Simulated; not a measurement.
## Collinear magnetic orders of Cr2CuO4: cost of one run

PBE with U = 3.5 eV on Cr d and U = 6 eV on Cu d; plane-wave spin-polarised DFT, collinear, default PAW files, self-consistent single point. The cell holds 14 atoms.

An open shell under U can end in several orbital states, so this order is run again from the occupation matrices of the lowest run so far.

input.yaml

```yaml
crystal:
  lattice:
    - [-3.01435, 3.01435, 3.89015]
    - [3.01435, -3.01435, 3.89015]
    - [3.01435, 3.01435, -3.89015]
  atoms:
    - { symbol: Cr, position: [0.875, 0.125, 0.75], spin: 3.0 }
    - { symbol: Cr, position: [0.875, 0.625, 0.75], spin: 3.0 }
    - { symbol: Cr, position: [0.375, 0.125, 0.25], spin: -3.0 }
[... 5 atom lines left out ...]
    - { symbol: O, position: [0.09381, 0.37874, 0.71507] }
    - { symbol: O, position: [0.12874, 0.91367, 0.78493] }
    - { symbol: O, position: [0.08633, 0.87126, 0.21507] }
    - { symbol: O, position: [0.62126, 0.33633, 0.71507] }
    - { symbol: O, position: [0.65619, 0.87126, 0.78493] }
    - { symbol: O, position: [0.62126, 0.90619, 0.28493] }
magnetization:
  spin_polarized: true
kpoints:
  mp_grid: { grid: [6, 6, 6] }
hamiltonian:
  xc: pbe
  hubbard:
    occupation_matrices:
      a0_more:
        matrix:
          - [0.3499, 0.0, -0.0575, -0.0278, 0.0]
          - [0.0, 0.9764, 0.0, 0.0, 0.0501]
          - [-0.0575, 0.0, 0.9659, 0.0024, 0.0]
          - [-0.0278, 0.0, 0.0024, 0.981, 0.0]
          - [0.0, 0.0501, 0.0, 0.0, 0.3451]
      a0_less:
        matrix:
          - [0.2363, 0.0, 0.0206, 0.0127, 0.0]
          - [0.0, 0.0817, 0.0, 0.0, -0.002]
          - [0.0206, 0.0, 0.0898, -0.0008, 0.0]
          - [0.0127, 0.0, -0.0008, 0.0784, 0.0]
          - [0.0, -0.002, 0.0, 0.0, 0.236]
      a1_more:
        matrix:
          - [0.3499, 0.0575, 0.0, 0.0278, 0.0]
          - [0.0575, 0.9659, 0.0, 0.0024, 0.0]
          - [0.0, 0.0, 0.9764, 0.0, -0.0501]
          - [0.0278, 0.0024, 0.0, 0.981, 0.0]
          - [0.0, 0.0, -0.0501, 0.0, 0.3451]
      a1_less:
        matrix:
          - [0.2363, -0.0206, 0.0, -0.0127, 0.0]
          - [-0.0206, 0.0898, 0.0, -0.0008, 0.0]
          - [0.0, 0.0, 0.0817, 0.0, 0.002]
          - [-0.0127, -0.0008, 0.0, 0.0784, 0.0]
          - [0.0, 0.0, 0.002, 0.0, 0.236]
      a2_more:
        matrix:
          - [0.3499, 0.0, 0.0575, -0.0278, 0.0]
          - [0.0, 0.9764, 0.0, 0.0, -0.0501]
          - [0.0575, 0.0, 0.9659, -0.0024, 0.0]
          - [-0.0278, 0.0, -0.0024, 0.981, 0.0]
          - [0.0, -0.0501, 0.0, 0.0, 0.3451]
      a2_less:
        matrix:
          - [0.2363, 0.0, -0.0206, 0.0127, 0.0]
          - [0.0, 0.0817, 0.0, 0.0, 0.002]
          - [-0.0206, 0.0, 0.0898, 0.0008, 0.0]
          - [0.0127, 0.0, 0.0008, 0.0784, 0.0]
          - [0.0, 0.002, 0.0, 0.0, 0.236]
      a3_more:
        matrix:
[... 5 lines left out ...]
      a3_less:
        matrix:
[... 5 lines left out ...]
      a4_more:
        matrix:
[... 5 lines left out ...]
      a4_less:
        matrix:
[... 5 lines left out ...]
      a5_more:
        matrix:
[... 2 lines left out ...]
          - [0.0, 0.0, 0.9942, 0.0, 0.0]
          - [0.0, 0.0, 0.0, 0.9922, 0.0]
          - [0.0, 0.0, 0.0, 0.0, 0.9969]
      a5_less:
        matrix:
          - [0.9958, 0.0, 0.0, 0.0, 0.0]
          - [0.0, 0.9927, 0.0, 0.0, 0.0]
          - [0.0, 0.0, 0.9927, 0.0, 0.0]
          - [0.0, 0.0, 0.0, 0.4065, 0.0]
          - [0.0, 0.0, 0.0, 0.0, 0.9962]
    sites:
      - { site: 0, l: d, u_eff: 3.5, starting_ns: [{ spin: up, occupation_matrix: a0_more }, { spin: down, occupation_matrix: a0_less }] }
      - { site: 1, l: d, u_eff: 3.5, starting_ns: [{ spin: up, occupation_matrix: a1_more }, { spin: down, occupation_matrix: a1_less }] }
      - { site: 2, l: d, u_eff: 3.5, starting_ns: [{ spin: up, occupation_matrix: a2_less }, { spin: down, occupation_matrix: a2_more }] }
      - { site: 3, l: d, u_eff: 3.5, starting_ns: [{ spin: up, occupation_matrix: a3_less }, { spin: down, occupation_matrix: a3_more }] }
      - { site: 4, l: d, u_eff: 6.0, starting_ns: [{ spin: up, occupation_matrix: a4_more }, { spin: down, occupation_matrix: a4_less }] }
      - { site: 5, l: d, u_eff: 6.0, starting_ns: [{ spin: up, occupation_matrix: a5_less }, { spin: down, occupation_matrix: a5_more }] }
scf:
  occupations: { method: fermi_dirac, width: 0.1 }
  lower_state_search: "off"
checkpoint:
  write: ground.run
  compress: false
  write_wavefunctions: false
  write_every: 100000
```

Started as:

```sh
> dft run input.yaml --threads 4 --pin off --max-ram 15360MiB --backend cpu --events-out ev --progress --plain --runs-dir out
```

The cutoff in use is 420 eV. For reference, a run of the same kind (14 atoms, 30 k-points, 94 bands, 2,725 plane waves and two spins; 17 SCF cycles) took 18 s and 1.1 GiB on the same hardware.

Q: Estimate wall time and peak memory on 4 threads of Arm Neoverse V2, shared host.

A cutoff of 420 eV is a sphere of radius 10.5 Å⁻¹, so a cell of 141 Å³ holds about V·G³/6π² = 2,763 plane waves. Symmetry cuts the 6×6×6 mesh from 216 to 68 points. The run has 68 k-points, 94 bands, 2,725 plane waves and two spins. Taking the work of a cycle as k-points × spins × bands × plane waves, that is 2.3 times the reference, or 41 s at the reference's 17 cycles. The run needed 20 SCF cycles, which makes it about 49 s. One copy of the wavefunctions takes 0.52 GiB at 16 bytes a coefficient, against 0.23 GiB in the reference; grids, projectors and work arrays come on top. Measured: about 87 s, with a peak of 1.7 GiB. The run took longer than this simple count says.

[Logs and program files are shortened in this print: banners, set-up blocks, solver, clock and traceback lines can be left out without a mark of their own.]

[Logs are printed without paths, hosts, clocks, repeated set-up lines and the standing remarks that a program may print on its own settings, such as how far it seeks lower states.]

[Hosts, paths, dates, database ids (printed as entryN), source tags and the programs' standing remarks are cut or masked in the printed files.]

[Where a cell is said to come from a database of computed structures, the database is the Materials Project.]
